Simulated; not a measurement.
# SiO2 (P4_32_12): the gap under strain at three levels, part 2 of 2

Does the cheap functional get the change of gap under strain right for SiO2 (P4_32_12)?

A semilocal functional, HSE06 and G0W0, plane waves, PAW. Known limits of the many-body steps: not at the basis limit; coarse k mesh.

So far. Step 12 (Uniaxial along z -1.0 %: G0W0): The gap on the mesh goes from 5.58 eV to 8.72 eV, a correction of +3.14 eV. Between the two edge states, bare exchange in place of the xc potential would open the gap by 10.71 eV, and correlation takes back 7.58 eV. Step 13 (Uniaxial along z -1.0 %: HSE06): The gap stands +2.07 eV against LDA.

### 14. Biaxial in xy -4.0 %: LDA

This step: DFT, LDA, plane waves, PAW; PAW set soft_1.

The cell differs from the one that the last finished run ended in (a 4.933 → 4.736 Å, b 4.933 → 4.736 Å, c 6.400 → 6.465 Å).

input.yaml reads:

```yaml
crystal:
  lattice:
    - [4.735584, 0.0, 0.0]
    - [0.0, 4.735584, 0.0]
    - [0.0, 0.0, 6.4645]
  atoms:
    - { symbol: Si, position: [0.8260209803, 0.8260209803, 0.5] }
    - { symbol: Si, position: [0.6739790197, 0.3260209803, 0.25] }
    - { symbol: Si, position: [0.1739790197, 0.1739790197, 0.0] }
    - { symbol: Si, position: [0.3260209803, 0.6739790197, 0.75] }
    - { symbol: O, position: [0.2722005854, 0.3447577913, 0.7966656359] }
    - { symbol: O, position: [0.1552422087, 0.7722005854, 0.5466656359] }
    - { symbol: O, position: [0.7277994146, 0.6552422087, 0.2966656359] }
    - { symbol: O, position: [0.8447577913, 0.2277994146, 0.0466656359] }
    - { symbol: O, position: [0.7722005854, 0.1552422087, 0.4533343641] }
    - { symbol: O, position: [0.6552422087, 0.7277994146, 0.7033343641] }
    - { symbol: O, position: [0.2277994146, 0.8447577913, 0.9533343641] }
    - { symbol: O, position: [0.3447577913, 0.2722005854, 0.2033343641] }
kpoints:
  mp_grid: { grid: [6, 6, 4] }
  band_path:
    path:
      - [0.0, 0.0, 0.0]
      - [0.0, 0.5, 0.0]
      - [0.5, 0.5, 0.0]
      - [0.0, 0.0, 0.5]
      - [0.0, 0.5, 0.5]
      - [0.5, 0.5, 0.5]
    npoints: 1
hamiltonian:
  xc: lda
  pseudopotentials: { kind: paw, paw: { folder: soft_1 }, xc_functional: pbe }
scf:
  occupations: { method: fermi_dirac, width: 0.02 }
  n_extra_bands: 8
output:
  eigenvalues: true
```

Command:

```console
dft run input.yaml --threads 4 --pin off --max-ram 138240MiB --backend cuda --events-out ev --progress --plain --runs-dir out --devices 1 --max-vram 26GiB
```

Wall time 7.7 s (1 × NVIDIA H100 80GB HBM3 (shared by 3 runs) with 4 threads of AMD EPYC 7R13 (Zen 3), shared host); peak memory 0.86 GiB; 5.4 s of CPU time.

This step gave:

| Property | Result |
| --- | --- |
| gap | 5.796 eV |
| valence top at | Γ |
| conduction bottom at | Γ |
| least direct gap | 5.796 eV |

The gap is direct, at Γ.

### 15. Biaxial in xy -4.0 %: G0W0

This step: G0W0 on LDA, plane waves, PAW; PAW set soft_1.

Changes to input.yaml since step 14:

```diff
@@ -19,12 +19,3 @@
 kpoints:
-  mp_grid: { grid: [6, 6, 4] }
-  band_path:
-    path:
-      - [0.0, 0.0, 0.0]
-      - [0.0, 0.5, 0.0]
-      - [0.5, 0.5, 0.0]
-      - [0.0, 0.0, 0.5]
-      - [0.0, 0.5, 0.5]
-      - [0.5, 0.5, 0.5]
-    npoints: 1
+  mp_grid: { grid: [4, 4, 2] }
 hamiltonian:
@@ -33,5 +24,8 @@
 scf:
-  occupations: { method: fermi_dirac, width: 0.02 }
-  n_extra_bands: 8
-output:
-  eigenvalues: true
+  occupations: { method: fixed }
+gw:
+  n_empty_bands: 591
+  ecut_chi: 140
+  qp_bands: [v4, c4]
+  qp_kpoints: band_edges
+  screening: { model: contour_deformation }
```

It took 28 s on 1 × NVIDIA H100 80GB HBM3 (shared by 3 runs) with 4 threads; peak memory 2.1 GiB; 50 s of CPU time.

This step gave:

| Item | Value |
| --- | --- |
| bands summed | 623 |
| RPA ε∞ on this mesh (eigenvalues) | 2.431, 2.461, 2.461 |
| plane waves in the screening matrix | 553 |
| G0W0 gap on the mesh | 8.905 eV |
| k of the valence top | 0, 0, 0 |
| k of the conduction bottom | 0, 0, 0 |
| starting gap on the mesh | 5.795 eV |
| least direct G0W0 gap on the computed points | 8.905 eV |

The gap on the mesh goes from 5.80 eV to 8.90 eV, a correction of +3.11 eV. Between the two edge states, bare exchange in place of the xc potential would open the gap by 10.87 eV, and correlation takes back 7.76 eV.

### 16. Biaxial in xy -4.0 %: HSE06

This step: DFT, HSE06, plane waves, PAW; PAW set soft_1.

Changes to input.yaml since step 15:

```diff
@@ -20,12 +20,18 @@
   mp_grid: { grid: [4, 4, 2] }
+  band_path:
+    path:
+      - [0.0, 0.0, 0.0]
+      - [0.0, 0.5, 0.0]
+      - [0.5, 0.5, 0.0]
+      - [0.0, 0.0, 0.5]
+      - [0.0, 0.5, 0.5]
+      - [0.5, 0.5, 0.5]
+    npoints: 1
 hamiltonian:
-  xc: lda
-  pseudopotentials: { kind: paw, paw: { folder: soft_1 }, xc_functional: pbe }
+  xc: hse06
+  pseudopotentials: { kind: paw, paw: { folder: soft_1 } }
 scf:
   occupations: { method: fixed }
-gw:
-  n_empty_bands: 591
-  ecut_chi: 140
-  qp_bands: [v4, c4]
-  qp_kpoints: band_edges
-  screening: { model: contour_deformation }
+  n_extra_bands: 8
+output:
+  eigenvalues: true
```

Wall time 23 s (1 × NVIDIA H100 80GB HBM3 (shared by 3 runs) with 4 threads); peak memory 1.3 GiB; 33 s of CPU time.

This step gave:

| Item | Value |
| --- | --- |
| gap | 7.885 eV |
| valence top at | Γ |
| conduction bottom at | Γ |
| least direct gap | 7.885 eV |

The gap stands +2.09 eV against LDA.

### 17. Uniaxial along x -1.5 %: LDA

This step: DFT, LDA, plane waves, PAW; PAW set soft_1.

The cell differs from the one that the last finished run ended in (a 4.736 → 4.859 Å, b 4.736 → 4.933 Å).

input.yaml reads:

```yaml
crystal:
  lattice:
    - [4.8589065, 0.0, 0.0]
    - [0.0, 4.9329, 0.0]
    - [0.0, 0.0, 6.4645]
  atoms:
    - { symbol: Si, position: [0.8187355266, 0.8132995571, 0.4992626997] }
    - { symbol: Si, position: [0.6812644734, 0.3132995571, 0.2507373003] }
    - { symbol: Si, position: [0.1812644734, 0.1867004429, -0.0007373003] }
    - { symbol: Si, position: [0.3187355266, 0.6867004429, 0.7507373003] }
    - { symbol: O, position: [0.2677414916, 0.3722748767, 0.804888428] }
    - { symbol: O, position: [0.1397918045, 0.7688548532, 0.5504049273] }
    - { symbol: O, position: [0.7322585084, 0.6277251233, 0.304888428] }
    - { symbol: O, position: [0.8602081955, 0.2311451468, 0.0504049273] }
    - { symbol: O, position: [0.7677414916, 0.1277251233, 0.445111572] }
    - { symbol: O, position: [0.6397918045, 0.7311451468, 0.6995950727] }
    - { symbol: O, position: [0.2322585084, 0.8722748767, 0.945111572] }
    - { symbol: O, position: [0.3602081955, 0.2688548532, 0.1995950727] }
kpoints:
  mp_grid: { grid: [6, 6, 4] }
  band_path:
    path:
      - [0.0, 0.0, 0.0]
      - [0.0, 0.5, 0.0]
      - [0.5, 0.5, 0.0]
      - [0.0, 0.0, 0.5]
      - [0.0, 0.5, 0.5]
      - [0.5, 0.5, 0.5]
    npoints: 1
hamiltonian:
  xc: lda
  pseudopotentials: { kind: paw, paw: { folder: soft_1 }, xc_functional: pbe }
scf:
  occupations: { method: fermi_dirac, width: 0.02 }
  n_extra_bands: 8
output:
  eigenvalues: true
```

It took 5.6 s on 1 × NVIDIA H100 80GB HBM3 (shared by 3 runs) with 4 threads; peak memory 0.88 GiB.

Numbers from this step:

* gap: 5.627 eV
* valence top at: Γ
* conduction bottom at: Γ
* least direct gap: 5.627 eV

The gap is direct, at Γ.

### 18. Uniaxial along x -1.5 %: G0W0

This step: G0W0 on LDA, plane waves, PAW; PAW set soft_1.

Changes to input.yaml since step 17:

```diff
@@ -19,12 +19,3 @@
 kpoints:
-  mp_grid: { grid: [6, 6, 4] }
-  band_path:
-    path:
-      - [0.0, 0.0, 0.0]
-      - [0.0, 0.5, 0.0]
-      - [0.5, 0.5, 0.0]
-      - [0.0, 0.0, 0.5]
-      - [0.0, 0.5, 0.5]
-      - [0.5, 0.5, 0.5]
-    npoints: 1
+  mp_grid: { grid: [4, 4, 2] }
 hamiltonian:
@@ -33,5 +24,8 @@
 scf:
-  occupations: { method: fermi_dirac, width: 0.02 }
-  n_extra_bands: 8
-output:
-  eigenvalues: true
+  occupations: { method: fixed }
+gw:
+  n_empty_bands: 591
+  ecut_chi: 140
+  qp_bands: [v4, c4]
+  qp_kpoints: band_edges
+  screening: { model: contour_deformation }
```

It took 52 s on 1 × NVIDIA H100 80GB HBM3 (shared by 3 runs) with 4 threads; peak memory 2.7 GiB.

Numbers from this step:

```
bands summed                                 : 623
RPA ε∞ on this mesh (eigenvalues)            : 2.320, 2.370, 2.372
plane waves in the screening matrix          : 585
G0W0 gap on the mesh                         : 8.761 eV
k of the valence top                         : 0, 0, 0
k of the conduction bottom                   : 0, 0, 0
starting gap on the mesh                     : 5.627 eV
least direct G0W0 gap on the computed points : 8.761 eV
```

The gap on the mesh goes from 5.63 eV to 8.76 eV, a correction of +3.13 eV. Between the two edge states, bare exchange in place of the xc potential would open the gap by 10.72 eV, and correlation takes back 7.58 eV.

### 19. Uniaxial along x -1.5 %: HSE06

This step: DFT, HSE06, plane waves, PAW; PAW set soft_1.

Changes to input.yaml since step 18:

```diff
@@ -20,12 +20,22 @@
   mp_grid: { grid: [4, 4, 2] }
+  band_path:
+    path:
+      - [0.0, 0.0, 0.0]
+      - [0.0, 0.5, 0.0]
+      - [0.5, 0.5, 0.0]
+      - [0.0, 0.0, 0.5]
+      - [0.0, 0.5, 0.5]
+      - [0.5, 0.5, 0.5]
+    npoints: 1
 hamiltonian:
-  xc: lda
-  pseudopotentials: { kind: paw, paw: { folder: soft_1 }, xc_functional: pbe }
+  xc: hse06
+  pseudopotentials: { kind: paw, paw: { folder: soft_1 } }
 scf:
   occupations: { method: fixed }
-gw:
-  n_empty_bands: 591
-  ecut_chi: 140
-  qp_bands: [v4, c4]
-  qp_kpoints: band_edges
-  screening: { model: contour_deformation }
+  n_extra_bands: 8
+output:
+  eigenvalues: true
+  write_density: true
+  write_potential: true
+  elf: true
+  volumetric_format: npy
```

Elapsed: 23 s, on 1 × NVIDIA H100 80GB HBM3 (shared by 3 runs) with 4 threads; peak memory 1.3 GiB.

Numbers from this step:

* gap: 7.702 eV
* valence top at: Γ
* conduction bottom at: Γ
* least direct gap: 7.702 eV

The gap stands +2.07 eV against LDA.

### 20. Gaps under strain

Gaps in eV; G0W0 is the start's gap plus the shift on one mesh and one count of bands for all cells.

```tsv
strain	LDA	G0W0@LDA	HSE06	change, LDA	change, G0W0@LDA	change, HSE06
unstrained	5.58	8.72	7.65	-	-	-
hydrostatic -0.5 %	5.61	8.75	7.69	+0.031	+0.029	+0.036
hydrostatic -1.5 %	5.67	8.80	7.75	+0.090	+0.082	+0.103
uniaxial along z -1.0 %	5.58	8.72	7.65	+0.0002	−0.001	+0.004
biaxial in xy -4.0 %	5.80	8.90	7.89	+0.215	+0.188	+0.234
uniaxial along x -1.5 %	5.63	8.76	7.70	+0.047	+0.044	+0.051
```

### 21. Results

| Quantity | Value |
| --- | --- |
| unstrained | LDA 5.58, G0W0@LDA 8.72, HSE06 7.65 eV |
| hydrostatic -0.5 % | LDA 5.61, G0W0@LDA 8.75, HSE06 7.69 eV |
| hydrostatic -1.5 % | LDA 5.67, G0W0@LDA 8.80, HSE06 7.75 eV |
| uniaxial along z -1.0 % | LDA 5.58, G0W0@LDA 8.72, HSE06 7.65 eV |
| biaxial in xy -4.0 % | LDA 5.80, G0W0@LDA 8.90, HSE06 7.89 eV |
| uniaxial along x -1.5 % | LDA 5.63, G0W0@LDA 8.76, HSE06 7.70 eV |

What this shows: Hydrostatic -0.5 %: the G0W0@LDA gap changes by under 0.03 eV, which these settings can't resolve. Hydrostatic -1.5 %: the G0W0@LDA gap changes by +0.08 eV. Uniaxial along z -1.0 %: the G0W0@LDA gap changes by under 0.03 eV, which these settings can't resolve. Biaxial in xy -4.0 %: the G0W0@LDA gap changes by +0.19 eV. The slope for hydrostatic strain is −0.054 eV for each per cent, between hydrostatic -1.5 % and unstrained. The slope for biaxial xy strain is −0.047 eV for each per cent, between biaxial in xy -4.0 % and unstrained. LDA misses the unstrained G0W0@LDA gap by −3.14 eV but its changes by 0.027 eV at most. HSE06 misses the unstrained G0W0@LDA gap by −1.07 eV but its changes by 0.046 eV at most. Levels are read on the mesh, at the zone's corners and at the band edges found on the unstrained path, so a valley that moves off them is missed. The count of screening plane waves jumps between cells, which leaves noise of a few hundredths of an eV in G0W0. The 4×4×2 mesh is coarse for this cell (its supercell is 13 Å along the shortest edge). The RPA ε∞ on it, from the LDA start, is 2.30 and 2.35; such meshes misread the long-range screening, most where the gap is narrow.

[Paths, hosts, dates, memory and timing lines, banners, echoed tables and standing remarks are left out of the program output.]

[Logs are printed without paths, hosts, clocks, repeated set-up lines and the standing remarks that a program may print on its own settings, such as how far it seeks lower states.]

[Runs of the session that timed out or met a known fault of the program may be left out.]

[Cells called generated may have been cut or substituted from an entry of the Crystallography Open Database or the Materials Project.]

[Hosts, paths, dates, database ids (printed as entryN), source tags and the programs' standing remarks are cut or masked in the printed files.]
